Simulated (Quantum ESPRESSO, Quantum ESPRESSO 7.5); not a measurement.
# V(100) under a row of overlayers

Which overlayers raise and which lower the work function of V(100), and does electronegativity predict it?

Method: plane-wave DFT, LDA, GBRV ultrasoft pseudopotentials (geometry by pw.x at PBE, GBRV ultrasoft), in Quantum ESPRESSO 7.5.

**What experiment says.**

“Anisotropic work function of elemental crystals” (2019, arxiv:1902.07811) quotes from earlier work for V (polycrystalline sample, no single face): work function, loosely compared (polycrystalline sample, no single face) 4.3 eV.

## Step 1: Set-up

The cell holds 5 atoms: 5 V. Cell: a = 3.020 Å, b = 3.020 Å, c = 22.040 Å, α = 90.0°, β = 90.0°, γ = 90.0°. It derives from V. Vacuum lies along c.

This is the clean slab. Each overlayer is one atom a surface cell, set on the top site and held there by symmetry.

This run has no spin polarisation, although V can carry a moment. A spin-polarised state was not tried and may lie lower.

## Step 2: Relaxation with pw.x, clean face, with nosym = False

A first try, with the settings that serve most slabs.

File clean.relax.try.in:

```
&control
  prefix = 'clean.relax'
  outdir = './out'
  pseudo_dir = './pseudo'
  nstep = 40
  forc_conv_thr = 0.001
  calculation = 'relax'
/
&system
  ibrav = 0
  nat = 5
  ntyp = 1
  ecutwfc = 40
  ecutrho = 200
  occupations = 'smearing'
  smearing = 'mv'
  degauss = 0.02
/
&electrons
  conv_thr = 1e-07
  mixing_beta = 0.4
  electron_maxstep = 120
  mixing_mode = 'local-TF'
/
&ions
/
ATOMIC_SPECIES
  V   50.9415  v_pbe_v1.4.uspp.F.UPF
CELL_PARAMETERS angstrom
  3.02000000000000 0.00000000000000 0.00000000000000
  0.00000000000000 3.02000000000000 0.00000000000000
  0.00000000000000 0.00000000000000 22.04000000000000
ATOMIC_POSITIONS crystal
  V   0.000000000000 0.000000000000 0.362976406534 0 0 0
  V   0.500000000000 0.500000000000 0.431488203267 0 0 0
  V   0.000000000000 0.000000000000 0.500000000000 0 0 0
  V   0.500000000000 0.500000000000 0.568511796733
  V   0.000000000000 0.000000000000 0.637023593466
K_POINTS automatic
  8 8 1 0 0 0
```

Launch:

```
$ OMP_NUM_THREADS=1 mpirun -n 4 pw.x -nk 4 -in clean.relax.try.in > clean.relax.try.out
```

The log of the run:

```text
Program PWSCF v.7.5 starts
[citation notice left out]

     Parallel version (MPI & OpenMP), running on       4 processor cores
     Number of MPI processes:                 4
     Threads/MPI process:                     1

     MPI processes distributed on     1 nodes
[...]
Current dimensions of program PWSCF are:
     Max number of different atomic species (ntypx) = 10
     Max number of k-points (npk) =  40000
     Max angular momentum in pseudopotentials (lmaxx) =  4
     Message from routine setup:
     using ibrav=0 with symmetry is DISCOURAGED, use correct ibrav instead

     K-points division:     npool     =       4
     Subspace diagonalization in iterative solution of the eigenvalue problem:
     a serial algorithm will be used

     G-vector sticks info
     --------------------
     sticks:   dense  smooth     PW     G-vecs:    dense   smooth      PW
     Sum         517     421    137                64783    46579    8271

     Using Slab Decomposition

     bravais-lattice index     =            0
     lattice parameter (alat)  =       5.7070  a.u.
     unit-cell volume          =    1356.5071 (a.u.)^3
     number of atoms/cell      =            5
     number of atomic types    =            1
     number of electrons       =        65.00
     number of Kohn-Sham states=           40
     kinetic-energy cutoff     =      40.0000  Ry
     charge density cutoff     =     200.0000  Ry
     scf convergence threshold =      1.0E-07
     mixing beta               =       0.4000
     number of iterations used =            8  local-TF  mixing
     energy convergence thresh.=      1.0E-04
     force convergence thresh. =      1.0E-03
     Exchange-correlation=  SLA  PW   PBX  PBC
                           (   1   4   3   4   0   0   0)
     nstep                     =           40

[...]
PseudoPot. # 1 for V  read from file:
     ./pseudo/v_pbe_v1.4.uspp.F.UPF
     Pseudo is Ultrasoft + core correction, Zval = 13.0
     Generated by new atomic code, or converted to UPF format
     Using radial grid of  853 points,  6 beta functions with:
                l(1) =   0
                l(2) =   0
                l(3) =   1
                l(4) =   1
                l(5) =   2
                l(6) =   2
     Q(r) pseudized with  8 coefficients,  rinner =    1.100   1.100   1.100
                                                       1.100   1.100

     atomic species   valence    mass     pseudopotential
     V                13.00    50.94150     V ( 1.00)

     16 Sym. Ops., with inversion, found

   Cartesian axes

     site n.     atom                  positions (alat units)
         1        V      tau(   1) = (   0.0000000   0.0000000   2.6490066  )
[...]
negative rho (up, down):  6.974E-03 0.000E+00

[...]
total energy              =    -725.16441433 Ry
     estimated scf accuracy    <       0.96576902 Ry

[...]
iteration # 24     ecut=    40.00 Ry     beta= 0.40
[...]
negative rho (up, down):  7.456E-03 0.000E+00

[...]
total energy              =    -725.14721484 Ry
     estimated scf accuracy    <       0.00000018 Ry

     iteration # 25     ecut=    40.00 Ry     beta= 0.40
[...]
negative rho (up, down):  7.455E-03 0.000E+00

[...]
End of self-consistent calculation

          k = 0.0000 0.0000 0.0000 (  5783 PWs)   bands (ev):

   -60.9772 -60.9762 -60.5732 -60.4787 -60.3579 -34.8804 -34.8755 -34.7683
   -34.7683 -34.7609 -34.7609 -34.5142 -34.4078 -34.4078 -34.3421 -34.2279
   -34.2279 -34.0921 -34.0212 -34.0212  -2.8587  -1.5743  -0.0332   0.5134
     0.5287   0.7977   1.2445   2.4499   3.2276   3.2827   3.4932   3.4932
     3.5254   3.5254   3.6821   3.8337   3.9680   3.9680   4.1062   4.8967

[...]
the Fermi energy is     3.2646 ev

!    total energy              =    -725.14721485 Ry
     estimated scf accuracy    <          2.4E-09 Ry
     smearing contrib. (-TS)   =       0.00033369 Ry
     internal energy E=F+TS    =    -725.14754854 Ry

     The total energy is F=E-TS. E is the sum of the following terms:
     one-electron contribution =   -5181.11641504 Ry
     hartree contribution      =    2588.74307852 Ry
     xc contribution           =     -97.74708426 Ry
     ewald contribution        =    1964.97287225 Ry

     convergence has been achieved in  25 iterations

     negative rho (up, down):  7.455E-03 0.000E+00

     Forces acting on atoms (cartesian axes, Ry/au):

     atom    1 type  1   force =     0.00000000    0.00000000    0.04882946
     atom    2 type  1   force =     0.00000000    0.00000000   -0.03539430
     atom    3 type  1   force =     0.00000000    0.00000000    0.00000000
     atom    4 type  1   force =     0.00000000    0.00000000    0.03539430
     atom    5 type  1   force =     0.00000000    0.00000000   -0.04882946

     Total force =     0.060308     Total SCF correction =     0.000083

     BFGS Geometry Optimization
     Energy error            =      4.7E-03 Ry
     Gradient error          =      4.9E-02 Ry/Bohr

     number of scf cycles    =   1
     number of bfgs steps    =   0

     energy             new  =    -725.1472148496 Ry

     new trust radius        =       0.0488294555 bohr
     new conv_thr            =       0.0000001000 Ry

ATOMIC_POSITIONS (crystal)
V                0.0000000000        0.0000000000        0.3629764065    0   0   0
V                0.5000000000        0.5000000000        0.4314882033    0   0   0
V                0.0000000000        0.0000000000        0.5000000000    0   0   0
V                0.5000000000        0.5000000000        0.5693616087
V                0.0000000000        0.0000000000        0.6358512053

 %%%%%%%%%%%%%%%%%%%%%%%%%%%%%%%%%%%%%%%%%%%%%%%%%%%%%%%%%%%%%%%%%%%%%%%%%%%%%%
     Error in routine checkallsym (1):
     some of the original symmetry operations not satisfied
 %%%%%%%%%%%%%%%%%%%%%%%%%%%%%%%%%%%%%%%%%%%%%%%%%%%%%%%%%%%%%%%%%%%%%%%%%%%%%%

     stopping ...
[the rest left out]
```

Elapsed: 49 s, on 4 MPI ranks of Arm Neoverse V2, shared host; peak memory 0.56 GiB.

This try failed: “checkallsym (1): some of the original symmetry operations not satisfied”.

The message: “checkallsym (1): some of the original symmetry operations not satisfied”. The slab starts symmetric, and holding atoms on one side alone breaks that symmetry at the first step; without symmetry the check falls away, at the price of more k points.

## Step 3: Relaxation with pw.x, clean face

The run is repeated without symmetry.

The upper layers and the overlayer are relaxed in a plain periodic cell; the small field of the images is left in for this step. Atoms flagged 0 0 0 are held.

clean.relax.in, as its differences from the input of step 2:

```diff
@@ -17,2 +17,3 @@
   degauss = 0.02
+  nosym = .true.
 /
```

Launch:

```
$ OMP_NUM_THREADS=1 mpirun -n 4 pw.x -nk 4 -in clean.relax.in > clean.relax.out
```

The log of the run:

```text
[banner, memory and clock lines left out]
Program PWSCF v.7.5 starts
[citation notice left out]

[...]
bravais-lattice index     =            0
     lattice parameter (alat)  =       5.7070  a.u.
     unit-cell volume          =    1356.5071 (a.u.)^3
     number of atoms/cell      =            5
     number of atomic types    =            1
     number of electrons       =        65.00
     number of Kohn-Sham states=           40
     kinetic-energy cutoff     =      40.0000  Ry
     charge density cutoff     =     200.0000  Ry
     scf convergence threshold =      1.0E-07
     mixing beta               =       0.4000
     number of iterations used =            8  local-TF  mixing
     energy convergence thresh.=      1.0E-04
     force convergence thresh. =      1.0E-03
     Exchange-correlation=  SLA  PW   PBX  PBC
                           (   1   4   3   4   0   0   0)
     nstep                     =           40

[...]
PseudoPot. # 1 for V  read from file:
     ./pseudo/v_pbe_v1.4.uspp.F.UPF
     Pseudo is Ultrasoft + core correction, Zval = 13.0
     Generated by new atomic code, or converted to UPF format
     Using radial grid of  853 points,  6 beta functions with:
                l(1) =   0
                l(2) =   0
                l(3) =   1
                l(4) =   1
                l(5) =   2
                l(6) =   2
     Q(r) pseudized with  8 coefficients,  rinner =    1.100   1.100   1.100
                                                       1.100   1.100

     atomic species   valence    mass     pseudopotential
     V                13.00    50.94150     V ( 1.00)

     No symmetry found

[...]
number of k points=    34  Marzari-Vanderbilt smearing, width (Ry)=  0.0200
[...]
Dense  grid:    64783 G-vectors     FFT dimensions: (  25,  25, 192)

     Smooth grid:    46579 G-vectors     FFT dimensions: (  24,  24, 180)

     Check: negative core charge=   -0.000003

     Initial potential from superposition of free atoms

     starting charge      64.9939, renormalised to      65.0000

     negative rho (up, down):  5.928E-03 0.000E+00
     Starting wfcs are   50 randomized atomic wfcs

     per-process dynamical memory:    69.0 Mb

     Self-consistent Calculation

     iteration #  1     ecut=    40.00 Ry     beta= 0.40
     Davidson diagonalization with overlap
     ethr =  1.00E-02,  avg # of iterations =  2.6

     negative rho (up, down):  7.073E-03 0.000E+00

     total energy              =    -724.96418973 Ry
     estimated scf accuracy    <       9.57249167 Ry

     iteration #  2     ecut=    40.00 Ry     beta= 0.40
[...]
negative rho (up, down):  6.976E-03 0.000E+00

[...]
total energy              =    -725.16506964 Ry
     estimated scf accuracy    <       0.96836896 Ry

     iteration #  3     ecut=    40.00 Ry     beta= 0.40
[...]
negative rho (up, down):  7.530E-03 0.000E+00

[...]
total energy              =    -725.03507936 Ry
     estimated scf accuracy    <       1.05069992 Ry

     iteration #  4     ecut=    40.00 Ry     beta= 0.40
[...]
negative rho (up, down):  7.438E-03 0.000E+00

[...]
total energy              =    -725.16441382 Ry
     estimated scf accuracy    <       0.32561217 Ry

     iteration #  5     ecut=    40.00 Ry     beta= 0.40
[...]
negative rho (up, down):  7.089E-03 0.000E+00

[...]
total energy              =    -725.14872633 Ry
     estimated scf accuracy    <       0.13788457 Ry

     iteration #  6     ecut=    40.00 Ry     beta= 0.40
[...]
negative rho (up, down):  6.712E-03 0.000E+00

[...]
total energy              =    -725.17781222 Ry
     estimated scf accuracy    <       0.15157468 Ry

[...]
iteration # 21     ecut=    40.00 Ry     beta= 0.40
[...]
negative rho (up, down):  7.421E-03 0.000E+00

[...]
total energy              =    -725.14721474 Ry
     estimated scf accuracy    <       0.00000322 Ry

     iteration # 22     ecut=    40.00 Ry     beta= 0.40
[...]
negative rho (up, down):  7.434E-03 0.000E+00

[...]
total energy              =    -725.14721487 Ry
     estimated scf accuracy    <       0.00000067 Ry

     iteration # 23     ecut=    40.00 Ry     beta= 0.40
[...]
negative rho (up, down):  7.435E-03 0.000E+00

[...]
total energy              =    -725.14721483 Ry
     estimated scf accuracy    <       0.00000039 Ry

     iteration # 24     ecut=    40.00 Ry     beta= 0.40
[...]
negative rho (up, down):  7.455E-03 0.000E+00

[...]
End of self-consistent calculation

          k = 0.0000 0.0000 0.0000 (  5783 PWs)   bands (ev):

   -60.9786 -60.9776 -60.5746 -60.4798 -60.3593 -34.8817 -34.8768 -34.7697
   -34.7697 -34.7623 -34.7623 -34.5157 -34.4092 -34.4092 -34.3432 -34.2290
   -34.2290 -34.0934 -34.0226 -34.0226  -2.8601  -1.5756  -0.0345   0.5120
     0.5274   0.7964   1.2432   2.4484   3.2264   3.2815   3.4919   3.4919
     3.5241   3.5241   3.6808   3.8324   3.9666   3.9666   4.1050   4.8952

          k = 0.0000 0.1250 0.0000 (  5773 PWs)   bands (ev):

   -60.9748 -60.9740 -60.5659 -60.4794 -60.3658 -34.8883 -34.8812 -34.7979
   -34.7943 -34.7608 -34.7550 -34.5076 -34.4645 -34.3979 -34.3047 -34.2534
   -34.2326 -34.0738 -34.0379 -34.0357  -2.5643  -1.3199   0.1376   0.6373
     0.7120   0.9047   1.3640   2.4034   3.0639   3.2058   3.2265   3.3050
     3.3769   3.6172   3.7257   3.7279   3.8524   4.4364   4.4503   4.5062

[...]
the Fermi energy is     3.2633 ev

!    total energy              =    -725.14721481 Ry
     estimated scf accuracy    <       0.00000005 Ry
     smearing contrib. (-TS)   =       0.00033201 Ry
     internal energy E=F+TS    =    -725.14754682 Ry

     The total energy is F=E-TS. E is the sum of the following terms:
     one-electron contribution =   -5181.12360191 Ry
     hartree contribution      =    2588.75029687 Ry
     xc contribution           =     -97.74711404 Ry
     ewald contribution        =    1964.97287225 Ry

     convergence has been achieved in  24 iterations

     negative rho (up, down):  7.455E-03 0.000E+00

     Forces acting on atoms (cartesian axes, Ry/au):

     atom    1 type  1   force =     0.00000010   -0.00000001    0.04880684
     atom    2 type  1   force =    -0.00000010    0.00000010   -0.03537795
     atom    3 type  1   force =     0.00000018   -0.00000019   -0.00001566
     atom    4 type  1   force =    -0.00000007   -0.00000015    0.03538133
     atom    5 type  1   force =    -0.00000010    0.00000024   -0.04879456

     Total force =     0.060272     Total SCF correction =     0.000682

     BFGS Geometry Optimization
     Energy error            =      4.6E-03 Ry
     Gradient error          =      4.9E-02 Ry/Bohr

     number of scf cycles    =   1
     number of bfgs steps    =   0

     energy             new  =    -725.1472148130 Ry

     new trust radius        =       0.0487945645 bohr
     new conv_thr            =       0.0000001000 Ry

ATOMIC_POSITIONS (crystal)
V                0.0000000000        0.0000000000        0.3629764065    0   0   0
V                0.5000000000        0.5000000000        0.4314882033    0   0   0
V                0.0000000000        0.0000000000        0.5000000000    0   0   0
V                0.4999999869        0.4999999742        0.5693612974
V               -0.0000000181        0.0000000427        0.6358520430

[...]
NEW-OLD atomic charge density approx. for the potential

     Check: negative core charge=   -0.000003

     negative rho (up, down):  8.217E-03 0.000E+00

     per-process dynamical memory:    85.2 Mb

[...]
!    total energy              =    -725.15055886 Ry
[...]
Total force =     0.050630     Total SCF correction =     0.001486
[...]
number of bfgs steps    =   1
[...]
energy             new  =    -725.1505588559 Ry
[...]
WARNING: bfgs curvature condition failed, Theta= 0.955
     new trust radius        =       0.0536740210 bohr
[...]
!    total energy              =    -725.15342665 Ry
[...]
Total force =     0.040141     Total SCF correction =     0.000214
[...]
number of bfgs steps    =   2
[...]
energy             new  =    -725.1534266539 Ry
[...]
new trust radius        =       0.0805110315 bohr
[...]
!    total energy              =    -725.15634174 Ry
[...]
!    total energy              =    -725.15858881 Ry
[...]
Total force =     0.014195     Total SCF correction =     0.000036
[...]
number of bfgs steps    =   6
[...]
energy             new  =    -725.1585888142 Ry
[...]
new trust radius        =       0.0253811186 bohr
[...]
Self-consistent Calculation

     iteration #  1     ecut=    40.00 Ry     beta= 0.40
     Davidson diagonalization with overlap
     ethr =  1.00E-06,  avg # of iterations =  6.5

     negative rho (up, down):  7.076E-03 0.000E+00

     total energy              =    -725.15855949 Ry
     estimated scf accuracy    <       0.00754965 Ry

[...]
iteration # 15     ecut=    40.00 Ry     beta= 0.40
[...]
negative rho (up, down):  7.078E-03 0.000E+00

[...]
End of self-consistent calculation

          k = 0.0000 0.0000 0.0000 (  5783 PWs)   bands (ev):

   -60.9464 -60.7886 -60.5637 -60.4021 -60.2333 -34.8539 -34.7587 -34.7314
   -34.7314 -34.6241 -34.6241 -34.5181 -34.3748 -34.3748 -34.2510 -34.1077
   -34.1077 -34.0226 -33.9103 -33.9103  -2.8452  -1.5138   0.0624   0.3719
     0.5497   0.9025   1.0843   2.5075   3.2709   3.3688   3.5003   3.5083
     3.5083   3.6971   3.6971   3.9349   3.9349   3.9853   4.1801   4.9141

          k = 0.0000 0.1250 0.0000 (  5773 PWs)   bands (ev):

   -60.9426 -60.7812 -60.5565 -60.4054 -60.2384 -34.8595 -34.7836 -34.7603
   -34.7231 -34.6532 -34.6059 -34.4918 -34.4342 -34.3663 -34.2021 -34.1415
   -34.1167 -33.9995 -33.9281 -33.9253  -2.5490  -1.2569   0.2213   0.5157
     0.7178   0.9400   1.2621   2.4566   3.0850   3.1011   3.2665   3.3026
     3.5276   3.5971   3.7125   3.8135   4.0748   4.4039   4.4739   4.6353

[...]
-34.7503 -34.6582 -34.6303 -34.4789 -34.4250 -34.4002 -34.1850
```

The job ended after 11 min (4 MPI ranks; peak memory 0.63 GiB; 44 min of CPU time).

The steps of the relaxation:

```
step  energy less that of the first step (eV)  largest force (eV/Å)
   1                                   0.0000                1.2546
   2                                  -0.0455                1.1087
   3                                  -0.0845                0.9328
   4                                  -0.1242                0.6435
   5                                  -0.1470                0.3994
   6                                  -0.1505                0.3832
   7                                  -0.1548                0.3455
   8                                  -0.1603                0.2786
   9                                  -0.1664                0.1739
  10                                  -0.1700                0.0075
  11                                  -0.1700                0.0002
```

The atoms that moved most (Å):

```csv
atom,dx,dy,dz,length
V5,0.000,0.000,-0.240,0.240
```

The relaxed structure:

```xyz
5
Lattice="3.0200 0.0000 0.0000 0.0000 3.0200 0.0000 0.0000 0.0000 22.0400" Properties=species:S:1:pos:R:3
V     0.0000    0.0000    8.0000
V     1.5100    1.5100    9.5100
V     0.0000    0.0000   11.0200
V     1.5100    1.5100   12.5325
V     0.0000    0.0000   13.8000
```

The relaxation lowers the energy by 34 meV an atom. On the free atoms the largest force ends at 0.000 eV/Å.

Numbers from this step:

```
free energy  : -9866.3005 eV
Fermi energy : 3.28 eV
```

(Continued in part 2 of 8.)

[Logs are printed without paths, hosts, clocks, repeated set-up lines and the standing remarks that a program may print on its own settings, such as how far it seeks lower states.]

[Hosts, paths, dates, database ids (printed as entryN), source tags and the programs' standing remarks are cut or masked in the printed files.]

[Maps of the electrostatic potential energy from the unnamed code leave out the sawtooth potential of an applied field or a dipole correction, so their vacuum need not be flat; planar profiles and work functions include it.]
